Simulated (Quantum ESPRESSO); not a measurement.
# RbCl: deformation potentials from strained cells

What does a small strain do to the gap and valleys of RbCl? The cell was relaxed beforehand at this level; its volume lies 11.1 % under that of the starting entry.

Program: Quantum ESPRESSO 7.5. Level of theory: DFT LDA, scalar-relativistic, plane waves, PseudoDojo stringent norm-conserving pseudopotentials. Results are calculated unless marked as measured.

### 1. The starting structure

Symmetry: Pm-3m, No. 221, cubic system. The conventional cell has a = 3.785 Å, b = 3.785 Å, c = 3.785 Å, α = 90.00°, β = 90.00°, γ = 90.00°. Rb has 8 Cl at 3.28 Å nearest. Cl has 8 Rb at 3.28 Å nearest. Farther neighbours and most contacts between anions are not listed.

### 2. Ground state

The self-consistent density of the unstrained cell, on which its band runs build.

scf.in reads:

```
 &control
    calculation='scf',
    prefix='x',
    outdir='./tmp',
    pseudo_dir='./pseudo',
    tprnfor=.true.,
    tstress=.true.,
 /
 &system
    ibrav=0,
    nat=2,
    ntyp=2,
    ecutwfc=56.0,
    occupations='fixed',
    nbnd=10,
 /
 &electrons
    conv_thr=1.0d-12,
    mixing_beta=0.7,
    electron_maxstep=100,
 /
ATOMIC_SPECIES
 Rb     85.4678  Rb.upf
 Cl     35.4500  Cl.upf
CELL_PARAMETERS angstrom
     3.784861856    0.000000000    0.000000000
     0.000000000    3.784861856    0.000000000
     0.000000000    0.000000000    3.784861856
ATOMIC_POSITIONS crystal
 Rb     0.000000000   0.000000000   0.000000000
 Cl     0.500000000   0.500000000   0.500000000
K_POINTS automatic
 6 6 6 0 0 0
```

Started as:

```sh
$ OMP_NUM_THREADS=1 mpirun -n 4 pw.x -nk 4 -in scf.in > scf.out
```

What it wrote:

```text
Program PWSCF v.7.5

     This program is part of the open-source Quantum ESPRESSO suite
     for quantum simulation of materials; please cite
         "P. Giannozzi et al., J. Phys.:Condens. Matter 21 395502 (2009);
         "P. Giannozzi et al., J. Phys.:Condens. Matter 29 465901 (2017);
         "P. Giannozzi et al., J. Chem. Phys. 152 154105 (2020);
     in publications or presentations arising from this work. More details at

     Message from routine setup:
[...]
Total force =     0.000000     Total SCF correction =     0.000000

     Computing stress (Cartesian axis) and pressure

          total   stress  (Ry/bohr**3)                   (kbar)     P=       -0.19
  -0.00000131   0.00000000   0.00000000           -0.19        0.00        0.00
   0.00000000  -0.00000131   0.00000000            0.00       -0.19        0.00
   0.00000000   0.00000000  -0.00000131            0.00        0.00       -0.19

     Writing all to output data dir ./tmp/x.save/ :
     XML data file, charge density, pseudopotentials, collected wavefunctions

   JOB DONE.
[key lines of the parts left out:]
!    total energy              =     -87.30499200 Ry
convergence has been achieved in  10 iterations
```

It took 2.6 s on 4 MPI ranks of Arm Neoverse V2, shared host; peak memory 0.08 GiB; 10 s of CPU time.

This step gave:

| Property | Result |
| --- | --- |
| free energy | -1187.8449 eV |
| energy per atom | -593.9225 eV |
| volume per atom | 27.11 Å³ |
| pressure | -0.019 GPa |
| gap on the ground-state mesh | 5.101 eV |

At this level the gap is 5.10 eV on the k-mesh of the self-consistent run, which can miss the band edges.

### 3. Effective masses

Central differences along 13 directions give the curvature at each extremum. Two step lengths are used, which the caption names.

bands.in reads:

```
 &control
  verbosity = 'high'
    calculation='bands',
    prefix='x',
    outdir='./tmp',
    pseudo_dir='./pseudo',
 /
 &system
  nbnd = 16
    ibrav=0,
    nat=2,
    ntyp=2,
    ecutwfc=56.0,
    occupations='fixed',
 /
 &electrons
  diago_full_acc = .true.
  diago_thr_init = 1.0d-9
    conv_thr=1.0d-12,
    mixing_beta=0.7,
    electron_maxstep=100,
 /
ATOMIC_SPECIES
 Rb     85.4678  Rb.upf
 Cl     35.4500  Cl.upf
CELL_PARAMETERS angstrom
     3.784861856    0.000000000    0.000000000
     0.000000000    3.784861856    0.000000000
     0.000000000    0.000000000    3.784861856
ATOMIC_POSITIONS crystal
 Rb     0.000000000   0.000000000   0.000000000
 Cl     0.500000000   0.500000000   0.500000000
K_POINTS crystal
 212
   0.000000000  0.000000000  0.000000000 1
   0.004819036  0.000000000  0.000000000 1
   0.000000000  0.004819036  0.000000000 1
   0.000000000  0.000000000  0.004819036 1
   0.003407573  0.003407573  0.000000000 1
   0.003407573 -0.003407573  0.000000000 1
   0.003407573  0.000000000  0.003407573 1
   0.003407573  0.000000000 -0.003407573 1
      [... 204 more points cut here ...]
```

Started as:

```sh
$ OMP_NUM_THREADS=1 mpirun -n 4 pw.x -nk 4 -in bands.in > bands.out
```

What it wrote:

```text
[banner, memory and clock lines left out]
Program PWSCF v.7.5

     Atomic positions and unit cell read from directory:
     ./tmp/x.save/

     Message from routine setup:
     using ibrav=0 with symmetry is DISCOURAGED, use correct ibrav instead

     G-vector sticks info

     bravais-lattice index     =            0
     lattice parameter (alat)  =       7.1524  a.u.
     unit-cell volume          =     365.8868 (a.u.)^3
     number of atoms/cell      =            2
     number of atomic types    =            2
     number of electrons       =        16.00
[...]
k = 0.0048 0.0000 0.0000 (  2553 PWs)   bands (ev):

   -20.8753  -9.0756  -4.7370  -4.7369  -4.7369   3.3663   3.3668   3.3668
[...]
k = 0.0000 0.0048 0.0000 (  2553 PWs)   bands (ev):

[...]
k = 0.0000 0.0000 0.0048 (  2553 PWs)   bands (ev):

[...]
[... levels at further points cut ...]
          k = 0.0104-0.0104-0.0104 (  2553 PWs)   bands (ev):

   -20.8751  -9.0758  -4.7376  -4.7376  -4.7359   3.3608   3.3652   3.3652
     8.5511   9.2510   9.2510  14.6411  14.6411  14.6540  17.5863  17.5863

     XML data file, pseudopotentials, collected wavefunctions
```

Wall time 16 s (4 MPI ranks); peak memory 0.08 GiB.

This step gave:

```
gap                             : 5.101 eV
least direct gap at the extrema : 5.174 eV
```

Principal masses from central differences at 0.008 and 0.03 1/Å; none where several bands meet, where no mass tensor could be fitted or where the gap at the point is too small for a parabola; 0.04 and 0.08 1/Å away from Γ, extrapolated to zero step, since the plane-wave count jumps with k. Band extrema:

```
      band  point  k1    k2    k3  valleys in the zone  degeneracy  E - E_VBM (eV)  direct gap there (eV)  m1 (m_e)  m2 (m_e)  m3 (m_e)  DOS mass of one valley (m_e)  conductivity mass (m_e)  non-parabolicity (1/eV)
conduction      Γ   0     0     0                    1           1           5.101                  5.174     0.336     0.336     0.336                         0.336                    0.336                        -
conduction      M   0  -0.5  -0.5                    3           1           5.944                  5.944     0.378     0.603     0.603                         0.516                    0.503                        -
   valence      M   0  -0.5  -0.5                    3           1               0                  5.944     0.515      3.67      3.67                          1.91                     1.21                        -
   valence      Γ   0     0     0                    1           3         -0.0728                  5.174         -         -         -                             -                        -                        -
```

The refined gap is 5.101 eV, within a few meV of the value on the ground-state mesh.

### 4. Ground state of the strained cell: uniform, +1 %

Uniform scaling of the cell gives the volume potentials and the stiffness against it.

The cell differs from the one that the last finished run ended in (a 3.785 → 3.823 Å, b 3.785 → 3.823 Å, c 3.785 → 3.823 Å).

scf.in, as its differences from that of step 2:

```diff
@@ -17,3 +17,3 @@
  &electrons
-    conv_thr=1.0d-12,
+    conv_thr=1.0d-10,
     mixing_beta=0.7,
@@ -25,5 +25,5 @@
 CELL_PARAMETERS angstrom
-     3.784861856    0.000000000    0.000000000
-     0.000000000    3.784861856    0.000000000
-     0.000000000    0.000000000    3.784861856
+     3.822710475    0.000000000    0.000000000
+     0.000000000    3.822710475    0.000000000
+     0.000000000    0.000000000    3.822710475
 ATOMIC_POSITIONS crystal
@@ -32,2 +32,2 @@
 K_POINTS automatic
- 6 6 6 0 0 0
+ 4 4 4 0 0 0
```

Started as:

```sh
$ OMP_NUM_THREADS=1 mpirun -n 4 pw.x -nk 4 -in scf.in > scf.out
```

What it wrote:

```text
[banner, memory and clock lines left out]
Program PWSCF v.7.5

     Message from routine setup:
     using ibrav=0 with symmetry is DISCOURAGED, use correct ibrav instead

     G-vector sticks info

     bravais-lattice index     =            0
     lattice parameter (alat)  =       7.2239  a.u.
     unit-cell volume          =     376.9735 (a.u.)^3
     number of atoms/cell      =            2
     number of atomic types    =            2
     number of electrons       =        16.00
[...]
atom    2 type  2   force =     0.00000000    0.00000000    0.00000000

     Total force =     0.000000     Total SCF correction =     0.000000

     Computing stress (Cartesian axis) and pressure

          total   stress  (Ry/bohr**3)                   (kbar)     P=       -7.46
  -0.00005074   0.00000000   0.00000000           -7.46        0.00        0.00
   0.00000000  -0.00005074   0.00000000            0.00       -7.46        0.00
   0.00000000   0.00000000  -0.00005074            0.00        0.00       -7.46

     XML data file, charge density, pseudopotentials, collected wavefunctions
[key lines of the parts left out:]
!    total energy              =     -87.30456255 Ry
convergence has been achieved in   9 iterations
```

The job ended after 1.9 s (4 MPI ranks; peak memory 0.3 GiB).

A gap read on the k-mesh alone can miss the band edges.

### 5. Strained cell: uniform, +1 %

The levels at the band extrema in this cell.

bands.in reads:

```
 &control
  verbosity = 'high'
    calculation='bands',
    prefix='x',
    outdir='./tmp',
    pseudo_dir='./pseudo',
 /
 &system
  nbnd = 14
    ibrav=0,
    nat=2,
    ntyp=2,
    ecutwfc=56.0,
    occupations='fixed',
 /
 &electrons
  diago_full_acc = .true.
  diago_thr_init = 1.0d-9
    conv_thr=1.0d-10,
    mixing_beta=0.7,
    electron_maxstep=100,
 /
ATOMIC_SPECIES
 Rb     85.4678  Rb.upf
 Cl     35.4500  Cl.upf
CELL_PARAMETERS angstrom
     3.822710475    0.000000000    0.000000000
     0.000000000    3.822710475    0.000000000
     0.000000000    0.000000000    3.822710475
ATOMIC_POSITIONS crystal
 Rb     0.000000000   0.000000000   0.000000000
 Cl     0.500000000   0.500000000   0.500000000
K_POINTS crystal
 4
   0.000000000  0.000000000  0.000000000 1
   0.000000000  0.500000000  0.500000000 1
   0.500000000  0.000000000  0.500000000 1
   0.500000000  0.500000000  0.000000000 1
```

Started as:

```sh
$ OMP_NUM_THREADS=1 mpirun -n 4 pw.x -nk 4 -in bands.in > bands.out
```

What it wrote:

```text
[banner, memory and clock lines left out]
Program PWSCF v.7.5

     Atomic positions and unit cell read from directory:
     ./tmp/x.save/

     Message from routine setup:
     using ibrav=0 with symmetry is DISCOURAGED, use correct ibrav instead

     G-vector sticks info

     bravais-lattice index     =            0
     lattice parameter (alat)  =       7.2239  a.u.
     unit-cell volume          =     376.9735 (a.u.)^3
     number of atoms/cell      =            2
     number of atomic types    =            2
     number of electrons       =        16.00
[...]
8.1051   9.0045   9.0045  14.2751  14.2751  14.2751

          k = 0.0000 0.5000 0.5000 (  2680 PWs)   bands (ev):

   -21.0896  -9.0547  -5.6815  -5.6815  -4.8963   2.2503   2.2503   3.1647
     9.0817   9.9189  11.8964  11.8964  15.3966  15.3966

          k = 0.5000 0.0000 0.5000 (  2680 PWs)   bands (ev):

   -21.0896  -9.0547  -5.6815  -5.6815  -4.8963   2.2503   2.2503   3.1647
     9.0817   9.9189  11.8964  11.8964  15.3966  15.3966

          k = 0.5000 0.5000 0.0000 (  2680 PWs)   bands (ev):

   -21.0896  -9.0547  -5.6815  -5.6815  -4.8963   2.2503   2.2503   3.1647
     9.0817   9.9189  11.8964  11.8964  15.3966  15.3966

     XML data file, pseudopotentials, collected wavefunctions
```

Wall time 0.98 s (4 MPI ranks); peak memory 0.3 GiB; 3.6 s of CPU time.

From the highest filled level of the list; bands 1 to 8 are filled. Levels at the listed points:

```
 k1   k2   k3  band 6 (eV)  band 7 (eV)  band 8 (eV)  band 9 (eV)  band 10 (eV)  band 11 (eV)
  0    0    0      -0.0809      -0.0809      -0.0809         4.94          5.84          5.84
  0  0.5  0.5      -0.9143      -0.9143            0        5.917         6.754         8.732
0.5    0  0.5      -0.9143      -0.9143            0        5.917         6.754         8.732
0.5  0.5    0      -0.9143      -0.9143            0        5.917         6.754         8.732
```

### 6. Ground state of the strained cell: uniform, -1 %

The same strain reversed: the difference of the two runs gives the linear term.

The cell differs from the one that the last finished run ended in (a 3.823 → 3.747 Å, b 3.823 → 3.747 Å, c 3.823 → 3.747 Å).

scf.in, as its differences from that of step 4:

```diff
@@ -25,5 +25,5 @@
 CELL_PARAMETERS angstrom
-     3.822710475    0.000000000    0.000000000
-     0.000000000    3.822710475    0.000000000
-     0.000000000    0.000000000    3.822710475
+     3.747013237    0.000000000    0.000000000
+     0.000000000    3.747013237    0.000000000
+     0.000000000    0.000000000    3.747013237
 ATOMIC_POSITIONS crystal
```

Started as:

```sh
$ OMP_NUM_THREADS=1 mpirun -n 4 pw.x -nk 4 -in scf.in > scf.out
```

What it wrote:

```text
[banner, memory and clock lines left out]
Program PWSCF v.7.5

     Message from routine setup:
     using ibrav=0 with symmetry is DISCOURAGED, use correct ibrav instead

     G-vector sticks info

     bravais-lattice index     =            0
     lattice parameter (alat)  =       7.0808  a.u.
     unit-cell volume          =     355.0196 (a.u.)^3
     number of atoms/cell      =            2
     number of atomic types    =            2
     number of electrons       =        16.00
[...]
atom    2 type  2   force =     0.00000000    0.00000000    0.00000000

     Total force =     0.000000     Total SCF correction =     0.000000

     Computing stress (Cartesian axis) and pressure

          total   stress  (Ry/bohr**3)                   (kbar)     P=        8.78
   0.00005970   0.00000000   0.00000000            8.78        0.00        0.00
   0.00000000   0.00005970   0.00000000            0.00        8.78        0.00
   0.00000000   0.00000000   0.00005970            0.00        0.00        8.78

     XML data file, charge density, pseudopotentials, collected wavefunctions
[key lines of the parts left out:]
!    total energy              =     -87.30449213 Ry
convergence has been achieved in  10 iterations
```

It took 1.9 s on 4 MPI ranks; peak memory 0.3 GiB; 7.1 s of CPU time.

The run ends at a pressure of 0.88 GPa.

### 7. Strained cell: uniform, -1 %

bands.in, as its differences from that of step 5:

```diff
@@ -26,5 +26,5 @@
 CELL_PARAMETERS angstrom
-     3.822710475    0.000000000    0.000000000
-     0.000000000    3.822710475    0.000000000
-     0.000000000    0.000000000    3.822710475
+     3.747013237    0.000000000    0.000000000
+     0.000000000    3.747013237    0.000000000
+     0.000000000    0.000000000    3.747013237
 ATOMIC_POSITIONS crystal
```

Started as:

```sh
$ OMP_NUM_THREADS=1 mpirun -n 4 pw.x -nk 4 -in bands.in > bands.out
```

What it wrote:

```text
[banner, memory and clock lines left out]
Program PWSCF v.7.5

     Atomic positions and unit cell read from directory:
     ./tmp/x.save/

     Message from routine setup:
     using ibrav=0 with symmetry is DISCOURAGED, use correct ibrav instead

     G-vector sticks info

     bravais-lattice index     =            0
     lattice parameter (alat)  =       7.0808  a.u.
     unit-cell volume          =     355.0196 (a.u.)^3
     number of atoms/cell      =            2
     number of atomic types    =            2
     number of electrons       =        16.00
[...]
9.0013   9.4935   9.4935  15.0299  15.0299  15.0299

          k = 0.0000 0.5000 0.5000 (  2496 PWs)   bands (ev):

   -20.4212  -8.5593  -5.1276  -5.1276  -4.1896   2.7941   2.7941   3.7336
     9.6971  10.5650  12.5161  12.5161  16.5600  16.5600

          k = 0.5000 0.0000 0.5000 (  2496 PWs)   bands (ev):

   -20.4212  -8.5593  -5.1276  -5.1276  -4.1896   2.7941   2.7941   3.7336
     9.6971  10.5650  12.5161  12.5161  16.5600  16.5600

          k = 0.5000 0.5000 0.0000 (  2496 PWs)   bands (ev):

   -20.4212  -8.5593  -5.1276  -5.1276  -4.1896   2.7941   2.7941   3.7336
     9.6971  10.5650  12.5161  12.5161  16.5600  16.5600

     XML data file, pseudopotentials, collected wavefunctions
```

Elapsed: 0.97 s, on 4 MPI ranks; peak memory 0.3 GiB.

From the highest filled level of the list; bands 1 to 8 are filled. Levels at the listed points:

```
 k1   k2   k3  band 6 (eV)  band 7 (eV)  band 8 (eV)  band 9 (eV)  band 10 (eV)  band 11 (eV)
  0    0    0      -0.0634      -0.0634      -0.0634        5.268          5.76          5.76
  0  0.5  0.5      -0.9394      -0.9394            0        5.963         6.831         8.783
0.5    0  0.5      -0.9394      -0.9394            0        5.963         6.831         8.783
0.5  0.5    0      -0.9394      -0.9394            0        5.963         6.831         8.783
```

### 8. Ground state of the strained cell: along z, +1 %

A stretch along z lowers the symmetry: it can split degenerate edges and shift valleys on the z axis against those on x and y.

The cell differs from the one that the last finished run ended in (a 3.747 → 3.785 Å, b 3.747 → 3.785 Å, c 3.747 → 3.823 Å).

scf.in, as its differences from that of step 6:

```diff
@@ -25,5 +25,5 @@
 CELL_PARAMETERS angstrom
-     3.747013237    0.000000000    0.000000000
-     0.000000000    3.747013237    0.000000000
-     0.000000000    0.000000000    3.747013237
+     3.784861856    0.000000000    0.000000000
+     0.000000000    3.784861856    0.000000000
+     0.000000000    0.000000000    3.822710475
 ATOMIC_POSITIONS crystal
```

Started as:

```sh
$ OMP_NUM_THREADS=1 mpirun -n 4 pw.x -nk 4 -in scf.in > scf.out
```

What it wrote:

```text
[banner, memory and clock lines left out]
Program PWSCF v.7.5

     Message from routine setup:
     using ibrav=0 with symmetry is DISCOURAGED, use correct ibrav instead

     G-vector sticks info

     bravais-lattice index     =            0
     lattice parameter (alat)  =       7.1524  a.u.
     unit-cell volume          =     369.5456 (a.u.)^3
     number of atoms/cell      =            2
     number of atomic types    =            2
     number of electrons       =        16.00
[...]
atom    2 type  2   force =     0.00000000    0.00000000    0.00000000

     Total force =     0.000000     Total SCF correction =     0.000000

     Computing stress (Cartesian axis) and pressure

          total   stress  (Ry/bohr**3)                   (kbar)     P=       -2.62
  -0.00000908   0.00000000   0.00000000           -1.34        0.00        0.00
   0.00000000  -0.00000908   0.00000000            0.00       -1.34        0.00
   0.00000000   0.00000000  -0.00003519            0.00        0.00       -5.18

     XML data file, charge density, pseudopotentials, collected wavefunctions
[key lines of the parts left out:]
!    total energy              =     -87.30477296 Ry
convergence has been achieved in   9 iterations
```

Run time: 2.4 s. Hardware: 4 MPI ranks; peak memory 0.3 GiB.

The run ends at a pressure of -0.26 GPa.

### 9. Strained cell: along z, +1 %

bands.in, as its differences from that of step 7:

```diff
@@ -26,5 +26,5 @@
 CELL_PARAMETERS angstrom
-     3.747013237    0.000000000    0.000000000
-     0.000000000    3.747013237    0.000000000
-     0.000000000    0.000000000    3.747013237
+     3.784861856    0.000000000    0.000000000
+     0.000000000    3.784861856    0.000000000
+     0.000000000    0.000000000    3.822710475
 ATOMIC_POSITIONS crystal
```

Started as:

```sh
$ OMP_NUM_THREADS=1 mpirun -n 4 pw.x -nk 4 -in bands.in > bands.out
```

What it wrote:

```text
[banner, memory and clock lines left out]
Program PWSCF v.7.5

     Atomic positions and unit cell read from directory:
     ./tmp/x.save/

     Message from routine setup:
     using ibrav=0 with symmetry is DISCOURAGED, use correct ibrav instead

     G-vector sticks info

     bravais-lattice index     =            0
     lattice parameter (alat)  =       7.1524  a.u.
     unit-cell volume          =     369.5456 (a.u.)^3
     number of atoms/cell      =            2
     number of atomic types    =            2
     number of electrons       =        16.00
[...]
8.3922   9.1447   9.1854  14.4867  14.4867  14.5933

          k = 0.0000 0.5000 0.4950 (  2632 PWs)   bands (ev):

   -20.8736  -8.8976  -5.5159  -5.4787  -4.6627   2.4149   2.4408   3.3647
     9.2755  10.1598  12.1178  12.1579  15.7400  15.7701

          k = 0.5000 0.0000 0.4950 (  2632 PWs)   bands (ev):

   -20.8736  -8.8976  -5.5159  -5.4787  -4.6627   2.4149   2.4408   3.3647
     9.2755  10.1598  12.1178  12.1579  15.7400  15.7701

          k = 0.5000 0.5000 0.0000 (  2632 PWs)   bands (ev):

   -20.8682  -8.8855  -5.5047  -5.5047  -4.6732   2.4202   2.4202   3.3191
     9.2958  10.0668  12.0217  12.0217  15.8126  15.8126

     XML data file, pseudopotentials, collected wavefunctions
```

It took 0.97 s on 4 MPI ranks; peak memory 0.3 GiB.

From the highest filled level of the list; bands 1 to 8 are filled. Levels at the listed points:

```
 k1   k2   k3  band 6 (eV)  band 7 (eV)  band 8 (eV)  band 9 (eV)  band 10 (eV)  band 11 (eV)
  0    0    0       -0.123      -0.0752      -0.0752        5.027          5.78         5.821
  0  0.5  0.5      -0.9498      -0.9239            0        5.911         6.795         8.753
0.5    0  0.5      -0.9498      -0.9239            0        5.911         6.795         8.753
0.5  0.5    0      -0.9445      -0.9445      -0.0456        5.931         6.702         8.657
```

(Part 1 of 2 ends here.)

[Launcher and loader lines and one remark on files are left out of these logs.]

[Logs are printed without paths, hosts, clocks, repeated set-up lines and the standing remarks that a program may print on its own settings, such as how far it seeks lower states.]

[Hosts, paths, dates, database ids (printed as entryN), source tags and the programs' standing remarks are cut or masked in the printed files.]
